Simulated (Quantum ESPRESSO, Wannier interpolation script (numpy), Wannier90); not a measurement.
# Strain and the Hall conductivities of Mo, part 2 of 2

How sensitive is the Hall response of Mo to the lattice?

Quantum ESPRESSO and Wannier90; PBE, plane waves, spinors with spin–orbit coupling; Wannier interpolation.

So far. Step 6 (Berry-phase sums): On the meshes from coarse to fine the spin Hall component z:xy at 300 K reads -260, -262 and -263 (hbar/e) S/cm. The last step changes it by under 1 %, so at the Fermi energy the sum has settled for this model. Step 7 (SCF on spinors, Quantum ESPRESSO): The run, held to time reversal, converged; its Fermi energy lies at 21.45 eV on this program's zero.

**9. Interpolation on dense meshes**

Level of this step: Wannier interpolation of PBE plane-wave DFT on spinors with spin-orbit coupling, PseudoDojo norm-conserving fully relativistic potentials; rigid bands, intrinsic parts (Wannier interpolation script (numpy)).

The same sums are made on Wannier90's model.

File berry.in:

```
seed = w
model = wannier90
reduce_mesh = true
fermi_energy = 21.45371
temperature = 300
threads = 4
electrons = 6
meshes = 36 36 36  78 78 78  114 114 114
outer_window = 14.02 62.26
frozen_window = 14.02 24.45
broadening = 0.2
```

Run with:

```console
python berry.py berry.in
```

What it wrote:

```text
Wannier interpolation of Berry-phase quantities

 bands 38, functions 18, k-points 216 (6 6 6), neighbours 12
 states in the outer window: 32 to 36; frozen: 4 to 12
 subspace: Omega_I = 16.5046 A^2 [...]; least singular value of the projections 4.89e-02; [...]; share on the trial orbitals 0.9787
 total spread 27.9447 A^2
   n      centre (A)                     spread (A^2)
   1    0.0000    0.0000    0.0000     2.2462
   2    0.0000    0.0000    0.0000     2.2462
   3    0.0000    0.0000    0.0000     2.3371
   4    0.0000    0.0000    0.0000     2.3371
   5    0.0000    0.0000    0.0000     2.2943
   6    0.0000    0.0000    0.0000     2.2943
[...]
sums are averaged over 32 operations of the point group (16 with time reversal)
 Fermi level of the model for 6 electrons at 300 K: 21.4680 eV (+14 meV from the typed one)
 model ready after 5 s

 anomalous Hall conductivity at the Fermi level (S/cm)
   mesh            T = 0: yz          zx          xy    |  T: yz          zx          xy       seconds   points summed
   36   36   36          0.0         0.0         0.0  |         0.0         0.0         0.0       6.8     46656
   78   78   78          0.0         0.0         0.0  |         0.0         0.0         0.0       6.3     42336
  114  114  114          0.0         0.0         0.0  |         0.0         0.0         0.0      17.1    118800
 mesh 36 36 36: spin Hall z:xy x:yz y:zx    -292.5    -299.8    -318.7; orbital    5160.3    5128.7    5654.3; Nernst   0.000   0.000   0.000
 mesh 78 78 78: spin Hall z:xy x:yz y:zx    -288.2    -310.7    -322.2; orbital    5151.4    5134.2    5660.9; Nernst   0.000   0.000   0.000
 mesh 114 114 114: spin Hall z:xy x:yz y:zx    -288.0    -310.8    -324.2; orbital    5153.9    5127.4    5659.8; Nernst   0.000   0.000   0.000
 largest part removed by the averaging on the shifted mesh 36 36 36 (noise of model and mesh): ahc 0, shc 21, ohc 35

 at the Fermi level, T = 300 K: states below 6.000, density of states 0.639 /eV a cell
[...]
plasma energies xx yy zz (eV):    8.381    8.381    8.715
[...]
spin Hall conductivity ((hbar/e) S/cm); rows current, columns field
   x         0.0        0.0        0.0
             0.0        0.0     -310.8
             0.0      324.2        0.0
   y         0.0        0.0      310.8
             0.0        0.0        0.0
          -324.2        0.0        0.0
   z         0.0     -288.0        0.0
           288.0        0.0        0.0
             0.0        0.0        0.0
 orbital (atom-centred) Hall conductivity ((hbar/e) S/cm); rows current, columns field
   x         0.0        0.0        0.0
             0.0        0.0     5127.4
             0.0    -5659.8        0.0
   y         0.0        0.0    -5127.4
             0.0        0.0        0.0
          5659.8        0.0        0.0
   z         0.0     5153.9        0.0
         -5153.9        0.0        0.0
             0.0        0.0        0.0
[...]
done after 36 s
```

It took 36 s on 4 threads of Arm Neoverse V1, shared host; peak memory 0.33 GiB.

The model follows the run's bands within 1.5 eV of the Fermi energy to 12 meV r.m.s. and 47 meV at worst, inside the 50 and 400 meV that were set as limits.

On the meshes from coarse to fine the spin Hall component z:xy at 300 K reads -292, -288 and -288 (hbar/e) S/cm. The last step changes it by under 1 %, so at the Fermi energy the sum has settled for this model.

**10. The other members**

The remaining members follow the same steps, on meshes that follow the cell. Their meshes and the values on the three meshes of the zone sum are listed; a run whose values don't stand shows the reason.

```csv
run,SCF mesh,Wannier mesh,finest sum,spin Hall value on the three meshes
axial strain -0.020,9×9×9,6×6×6,114×114×114,"-260, -271, -270"
axial strain +0.020,9×9×9,6×6×6,114×114×114,"-277, -276, -276"
axial strain +0.040,9×9×9,6×6×6,114×114×114,"-301, -304, -304"
```

**11. Trends**

```csv
run,spin Hall conductivity ((hbar/e) S/cm),"miss along the path near the Fermi energy, r.m.s. (eV)"
unstrained,-263,0.0094
axial strain -0.040,-288,0.0125
axial strain -0.020,-270,0.0129
axial strain +0.020,-276,0.0149
axial strain +0.040,-304,0.0163
```

The runs together, line z:xy. Table of spin Hall conductivity, z:xy by shift of the Fermi energy, zero at the neutral filling; values in (hbar/e) S/cm:

```csv
shift of the Fermi energy (eV),unstrained,axial strain -0.040,axial strain -0.020,axial strain +0.020,axial strain +0.040
-1.4,-357,-450,-484,-190,-175
-1.2,-383,-613,-582,-317,-269
-1.0,-404,-573,-448,-400,-456
-0.8,-364,-413,-379,-351,-358
-0.6,-336,-359,-346,-322,-321
-0.4,-299,-313,-303,-295,-306
-0.2,-277,-292,-280,-287,-314
0.0,-263,-288,-270,-275,-304
0.2,-249,-281,-258,-259,-280
0.4,-230,-262,-238,-237,-254
0.6,-216,-249,-220,-219,-229
0.8,-206,-244,-202,-198,-181
1.0,-190,-293,-190,-168,-123
1.2,-179,-187,-145,-113,-61.1
1.4,93.2,-31.2,-24.0,233,154
```

The three components z:xy, x:yz and y:zx, in (ħ/e) S/cm:

```
                run  z:xy  x:yz  y:zx
         unstrained  -263  -263  -263
axial strain -0.040  -288  -311  -324
axial strain -0.020  -270  -274  -280
axial strain +0.020  -276  -264  -279
axial strain +0.040  -304  -274  -306
```

**12. A fit, tried on a run left out**

If no state crosses the Fermi energy abruptly, the value should move smoothly with the strain ε, and a parabola σ = c0 + c1 ε + c2 ε² should hold the slope and its change. Runs flagged as in doubt, or whose last mesh step exceeds 10 %, are not used. The run “axial strain +0.020” is left out of the fit.

| ε | computed ((hbar/e) S/cm) | fit | residual |
| --- | --- | --- | --- |
| -0.040 | -288 | -289 | 1 |
| -0.020 | -270 | -268 | -2 |
| 0.000 | -263 | -264 | 1 |
| 0.040 | -304 | -304 | 0 |

Least squares gives c0 = -264.2, c1 = -190 and c2 = -20000 (hbar/e) S/cm, with an r.m.s. residual of 1.0. At ε = 0.020 the fit gives (-264.2) + (-190) × (0.020) + (-20000) × (0.020)² = -276, and the run left out has -276.

**13. Summary of results**

```
spin Hall conductivity z:xy, unstrained          : -263 (hbar/e) S/cm
spin Hall conductivity z:xy, axial strain -0.040 : -288 (hbar/e) S/cm
spin Hall conductivity z:xy, axial strain -0.020 : -270 (hbar/e) S/cm
spin Hall conductivity z:xy, axial strain +0.020 : -276 (hbar/e) S/cm
spin Hall conductivity z:xy, axial strain +0.040 : -304 (hbar/e) S/cm
```

**Reading.** The component that moves most, y:zx, spans -324 to -263 (ħ/e) S/cm over the 5 runs whose values stand, and z:xy spans -304 to -263. The fit misses the run left out by 0 (hbar/e) S/cm, against a spread of 41 over the series. All runs share the errors of the recipe, which such a test can't show. The non-self-consistent and interface steps are shown for the first run alone. Axial strain changes the main axis by the stated share at fixed volume. Only the intrinsic part is computed; wherever there are carriers, scattering adds side-jump and skew parts of either sign.

[Logs and program files are shortened in this print: banners, set-up blocks, solver, clock and traceback lines can be left out without a mark of their own.]

[Logs are printed without paths, hosts, clocks, repeated set-up lines and the standing remarks that a program may print on its own settings, such as how far it seeks lower states.]

[Hosts, paths, dates, database ids (printed as entryN), source tags and the programs' standing remarks are cut or masked in the printed files.]

[Where a cell is said to come from a database of computed structures, the database is the Materials Project.]

[Lattice constants of own cells that a recipe calls measured were typed without a cited source.]

[This study's Quantum ESPRESSO runs used version 7.5.]
